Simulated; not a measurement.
# V_P (−1) in a 54-atom cell of BP (F-43m), part 2 of 2

Wanted: the geometry of V_P at charge −1 in BP (F-43m), and the states that it brings. We take a cell of 54 host atoms with 1 P taken out.

Plane-wave PAW DFT, r2SCAN; relaxation and single points of a defect supercell at fixed charge in a uniform background.

So far: Set-up; Geometry, r2SCAN.

### 3. Single point

Level of this step: plane-wave PAW DFT, r2SCAN; single point of a charged defect supercell on the structure relaxed with r2SCAN; PAW set soft_1.

This run also reports how far each state near the gap is spread.

Input file qm1.point/input.yaml:

```yaml
crystal:
  checkpoint: "../qm1.relax.run"
  host: checkpoint
total_charge: -1
basis:
  ecutwfc: 500
  xc_grid: 2
hamiltonian:
  xc: r2scan
  pseudopotentials: { kind: paw, paw: { folder: soft_1 } }
kpoints:
  mp_grid: { grid: [2, 2, 2], shift: [0.5, 0.5, 0.5] }
scf:
  occupations: { method: fixed }
  max_iter: 60
output:
  forces: true
  eigenvalues: true
  charged_corrections:
    epsilon: 9.31
    static_epsilon: 9.42
    defect_position: [0.25, 0.583333, 0.583333]
  eigenstates: { localisation: true }
  populations: true
  band_densities: [{ bands: [v1, v1] }, { bands: [c1, c1] }]
  write_density: true
  write_potential: true
  volumetric_format: npy
checkpoint:
  read: "../qm1.relax.run"
  write: "../qm1.point.run"
  compress: false
  write_wavefunctions: false
  write_every: 100000
```

Command:

```bash
> dft run input.yaml --threads 4 --pin off --max-ram 7536MiB --backend cpu --events-out ev --progress --plain --runs-dir out
```

Numbers of over 12 decimals in the logs are rounded to 6 here.

What it wrote:

```text
[...]
crystal.checkpoint: the structure is that of <dir>, a `relax` run, at its step 7: its result, under r2scan at a charge of -1 e; 53 atoms read, 0 with a starting moment; crystal.structure_sha256 for this input is
[...]
Crystal: 53 atoms, lattice volume = 658.912 Å³
Basis set: ecut = 500 eV, 16625 PW (Γ), exchange–correlation on 144×144×144 points (8 copies of the dense FFT grid, shifted against one another)
Bands: 159, of which v1, the nominal top of the filled ones, is band 106 counted from 1 (105 counted from 0)
Symmetry: 1 space group operations
[...]
k-points: 4 of 8 (time reversal used)
[...]
SCF iter   1: F=—  HF=-23975.503403 eV  |F-HF|=—  |Δ(HF+E_count)|=         —  Δρ=1.47e-6  dr2=1.37e-8  dr2_τ=1.60e-10  ethr=2.05e-11  ⟨swp⟩=3.0  Hψ=1486  notcnv=0
[...]
SCF iter   2: F=-23975.503403 eV  HF=-23975.503403 eV  |F-HF|=4.02e-9  |Δ(HF+E_count)|=   5.70e-9  Δρ=9.45e-7  dr2=5.89e-9  dr2_τ=6.27e-11  ethr=6.46e-12  ⟨swp⟩=9.0  Hψ=3190  notcnv=0
SCF 1 converged in 2 iterations: F = -23975.503403 eV  dr2 = 5.89e-9
[...]
SCF converged after 2 iterations
Free energy (F): -23975.503403 eV
[...]
Internal energy: -23975.503403 eV  (E = F + TS)
E sigma→0 (E₀):  -23975.503403 eV
Fermi energy:    9.693778 eV
[...]
--- Forces (eV/Å), atoms counted from 1 ---
  atom   1  B     -0.00200523    -0.00070236    -0.00107188
  atom   2  P     -0.00336296    -0.00460812    -0.00273450
  [... 3 atoms left out ...]
  atom   6  P      0.00363951     0.00149369     0.00049845
  [... 4 atoms left out ...]
  atom  11  P     -0.00237274    -0.00313641    -0.00400655
  [... 1 atom left out ...]
  atom  13  P      0.00160618     0.00390594     0.00303281
  [... 2 atoms left out ...]
  atom  16  B     -0.00546910    -0.00043058     0.00083626
  [... 4 atoms left out ...]
  atom  21  P      0.00249856     0.00053804     0.00184517
  [... 6 atoms left out ...]
  atom  28  B      0.00023008    -0.00389996     0.00048481
  [... 3 atoms left out ...]
  atom  32  B      0.00131500     0.00021703    -0.00264473
  [... 1 atom left out ...]
  atom  34  B     -0.00201080    -0.00069131     0.00017798
  [... 12 atoms left out ...]
  atom  47  P      0.00246260     0.00486990     0.00135735
  [... 3 atoms left out ...]
  atom  51  P      0.00218520     0.00221990     0.00442526
  [... 2 atoms left out ...]
  max |Σ_I F_I| component: 7.67e-3 eV/Å
--- Charged-cell corrections in eV (Makov–Payne, q = -1.000 e, ε = 9.310 of the electrons, 9.420 with the ions) ---
[...]
E_corr1          = +0.256686  (monopole, q²α_M/2εL)
  F Makov-Payne    = n/a  (the rows are of the electrons' constant alone; dft place-levels tells what screens the charge)
[...]
--- Band table (eV) ---
[...]
[... further k-points left out ...]
--- Löwdin populations: 53 sites ---
  site symbol       q [e]
     0      B      3.6103
     1      P      4.3572
  [... 3 atoms left out ...]
     5      P      4.3173
  [... 4 atoms left out ...]
    10      P      4.3111
  [... 1 atom left out ...]
    12      P      4.3174
  [... 2 atoms left out ...]
    15      B      3.6124
  [... 4 atoms left out ...]
    20      P      4.3172
  [... 6 atoms left out ...]
    27      B      3.6125
  [... 3 atoms left out ...]
    31      B      3.6124
  [... 1 atom left out ...]
    33      B      3.5984
  [... 12 atoms left out ...]
    46      P      4.3173
  [... 3 atoms left out ...]
    50      P      4.3173
  [... 2 atoms left out ...]
  spilling = 0.008812 (of n_electrons = 212.000000)
--- Band densities, each state counted as filled ---
  window                                       electrons  max residual (eV)  cut levels
  bands: [v1, v1]                               2.000000             2.2e-9           0
  bands: [c1, c1]                               2.000000             3.2e-5           1
```

It took 19 s on 4 threads of Intel Xeon Platinum 8375C at 2.90GHz (Ice Lake), shared host; peak memory 2.6 GiB; 71 s of CPU time.

States next to the filling edge at the first k-point, on the run's own zero (eigenstates.tsv). The participation number counts the atoms that a state is spread over, of 53; bands count from 0.

```tsv
spin	band	energy (eV)	occupation	participation	largest share on	share
both	100	6.973	2.00	45.9	B52	0.03
both	101	7.047	2.00	46.6	B9	0.03
both	102	7.529	2.00	10.6	B16	0.15
both	103	7.756	2.00	47.5	B9	0.03
both	104	7.756	2.00	47.5	B9	0.03
both	105	9.694	2.00	8.0	B34	0.33
both	106	10.036	0.00	27.8	B16	0.13
both	107	10.036	0.00	27.8	B32	0.13
both	108	10.299	0.00	46.7	B34	0.04
both	109	10.307	0.00	29.6	B16	0.12
both	110	10.307	0.00	29.6	B32	0.12
```

Under r2SCAN at the first k-point of a 2×2×2 shifted mesh, the highest filled state is spread over 8 of 53 atoms, and the lowest empty one, 0.34 eV above it, is spread over 28 of 53 atoms.

Löwdin populations of the atoms near the centre, and their excess over far atoms of the same element, which can also hold differences between inequivalent host sites (the log counts sites from 0):

```tsv
atom	distance from the centre (Å)	electrons	excess
B16	2.16	3.612	0.006
B28	2.16	3.612	0.006
B32	2.17	3.612	0.006
B34	2.22	3.598	-0.008
P47	3.22	4.317	-0.038
P6	3.22	4.317	-0.038
P51	3.22	4.317	-0.038
P21	3.23	4.317	-0.038
```

Smooth density of the highest filled band in the ac plane at fractional y = 0.583, through the centre, with atoms of P within 0.45 Å of it.

Values in Å⁻³, 13 rows by 16 columns, each cell a mean:
```
0.002 0.001 0.001 0.002 0.008 0.008 0.004 0.001 0.001 0.000 0.001 0.003 0.005 0.006 0.002 0.002
0.003 0.001 0.001 0.004 0.004 0.004 0.003 0.001 0.000 0.000 0.001 0.000 0.001 0.004 0.005 0.002
0.015 0.009 0.003 0.007 0.014 0.006 0.006 0.004 0.001 0.001 0.001 0.001 0.001 0.005 0.007 0.003
0.036 0.037 0.011 0.006 0.021 0.032 0.010 0.006 0.004 0.002 0.006 0.006 0.002 0.004 0.007 0.003
0.027 0.047 0.021 0.005 0.008 0.029 0.031 0.010 0.004 0.005 0.012 0.014 0.012 0.007 0.005 0.003
0.008 0.015 0.013 0.006 0.004 0.006 0.011 0.011 0.007 0.002 0.007 0.007 0.006 0.009 0.004 0.002
0.002 0.003 0.004 0.008 0.016 0.016 0.008 0.004 0.002 0.001 0.001 0.001 0.001 0.001 0.002 0.002
0.003 0.002 0.002 0.008 0.029 0.052 0.034 0.011 0.002 0.001 0.002 0.002 0.001 0.000 0.000 0.001
0.002 0.002 0.002 0.004 0.010 0.022 0.023 0.012 0.005 0.001 0.002 0.002 0.001 0.001 0.000 0.000
0.000 0.001 0.001 0.002 0.002 0.005 0.004 0.004 0.004 0.001 0.002 0.001 0.000 0.000 0.000 0.000
0.000 0.000 0.001 0.006 0.010 0.005 0.005 0.006 0.006 0.004 0.006 0.003 0.001 0.000 0.000 0.000
0.001 0.001 0.000 0.004 0.011 0.009 0.002 0.001 0.001 0.001 0.009 0.013 0.005 0.001 0.000 0.001
0.003 0.002 0.001 0.004 0.012 0.014 0.005 0.001 0.000 0.001 0.005 0.016 0.014 0.005 0.001 0.002
```
Columns run along a (9.8 Å), rows up along c (9.8 Å). Atoms in or near the plane, at fractional coordinates: P at (0.25, 0.25), P at (0.25, 0.91), P at (0.58, 0.25), P at (0.58, 0.58), P at (0.58, 0.92), P at (0.92, 0.25), P at (0.92, 0.58), P at (0.92, 0.91).

Smooth density of the lowest empty band in the ac plane at fractional y = 0.583, through the centre, with atoms of P within 0.45 Å of it.

Ten steps, logarithmic in the rise over the least value, from '_' (0.04 × 1e-2 Å⁻³) to '@' (9.20 × 1e-2 Å⁻³), each cell a mean:
```
::--====--::++**##**++--........______::----==--::::::
......::::::..==++====::::::..________....::----..__..
::..______::::::====::......::::__......__..::----..::
==--....::--==----++++--::....::........__..::----::--
====--::--==****====++++==::........______..::----::--
++++==----++**####++==++++==::..::::........::----::::
++****==--==**%%@@@@**==++++==::==++==::------------::
++****++--::++##@@@@@@**==++++--++****======++====--::
==****++==..::++##@@@@%%**--==--++####**====++++==--::
--==++++==::__::++##%%%%##++--..==******====++++--..::
::----==----..__::==++****++==::::==++++==----==--__..
....::----------::::--====--::..::::::::::::::::::....
........::--====++====--::::..__::--::........______..
::::......--==++******==--::..__::====--......______..
----::....::--==**##****==--::__..--====::......____::
::--::....::::--==++++++====--....::----::............
..::........::::::::::::::----....::::::..____........
..________....::--------::::::__..::....____....____..
..______..--========------------::::::______..::..__..
....____..--==++++++--::::::------==--::______..::....
..........::--==++++--::......::--====--::____________
::::......--========--::..____..::--====--::________..
--==--....--++++++==--::..______..::======--::..__..::
--====--..--****##**==..____....____::--====--::....::
```
Columns run along a (9.8 Å), rows up along c (9.8 Å). Atoms in or near the plane, at fractional coordinates: P at (0.25, 0.25), P at (0.25, 0.91), P at (0.58, 0.25), P at (0.58, 0.58), P at (0.58, 0.92), P at (0.92, 0.25), P at (0.92, 0.58), P at (0.92, 0.91).

Valence density in the ac plane at fractional y = 0.583, through the centre, with atoms of P within 0.45 Å of it. It is the smooth field of the valence electrons, not physical close to the nuclei.

Ten even steps from '0' (0.04 e/Å³) to '9' (0.80 e/Å³), each cell a mean:
```
655797689655797589655798689
743587238743587238743487238
632246435631246436631246425
631013689731013689631013789
731001369741001378731001479
631000135653111246642111246
542000013454433345554323345
542100001346776666656666677
642100000124797589655797689
732100000012477238743487238
631000000000146436631246535
631000000000013689631013689
731000000000001378631001368
642100112211001246642101246
554332333433322345554322345
656666676556666676656666666
655797589756897589655797589
743477238744587138643487238
631236536642246536631246436
631013689631113689631013689
731001368631001368631001368
642101246642101246642101246
554322345654322345554322335
656666666656666676656666666
```
Columns run along a (9.8 Å), rows up along c (9.8 Å). Atoms in or near the plane, at fractional coordinates: P at (0.25, 0.25), P at (0.25, 0.91), P at (0.58, 0.25), P at (0.58, 0.58), P at (0.58, 0.92), P at (0.92, 0.25), P at (0.92, 0.58), P at (0.92, 0.91).

### 4. What came out

```json
{
  "charge": "−1",
  "total moment": "none, the run has no spin polarisation",
  "energy gained in the first finished relaxation of this state as set up": "1.67 eV, from the randomly displaced start",
  "largest displacement from the ideal sites": "0.23 Å",
  "atoms nearest to the centre": "B 2.16, B 2.16, B 2.17, B 2.22, P 3.22, P 3.22, P 3.22, P 3.23, P 3.23, P 3.23, P 3.23, P 3.23, P 3.23, P 3.23 Å",
  "highest filled state at the first k-point": "spread over 8 of 53 atoms",
  "lowest empty state at the first k-point": "0.34 eV above it, spread over 28 of 53 atoms"
}
```

**Reading.** At charge −1 the cell relaxes by 1.67 eV from its start (a figure that depends in part on that start) in its first finished relaxation; after the last one (r2SCAN) atoms stand up to 0.23 Å from the ideal sites; at the first k-point the highest filled state is spread over 8 of 53 atoms and the lowest empty one lies 0.34 eV above it. place-levels (r2SCAN) holds charge −1 at 0 μB (lowest) and 2 μB (0.01 eV over the lowest), and puts (0/−1) at 1.46 eV above the valence top, with a gap of 1.47 eV. The energy fell by 1.669 eV from the randomly displaced start; against the sites as typed, B34 ends farthest off, by 0.23 Å, once the mean shift is taken out. Against a neutral run at the same places, place-levels reads the difference in charge as narrow (1.38 Å where it is widest against the cell, wide from 1.38 Å); the carrier so read can be that of either run. Limits: r2SCAN makes the gap too small and tends to spread out bound carriers.

[Logs are printed without paths, hosts, clocks, repeated set-up lines and the standing remarks that a program may print on its own settings, such as how far it seeks lower states.]

[Hosts, paths, dates, database ids (printed as entryN), source tags and the programs' standing remarks are cut or masked in the printed files.]

[A defect's name tells the site on which it was built; relaxed atoms can leave that site.]

[For some hosts the program warned that the k-mesh of the response run may be too coarse for force constants and the static dielectric constant; such warnings are not shown here.]
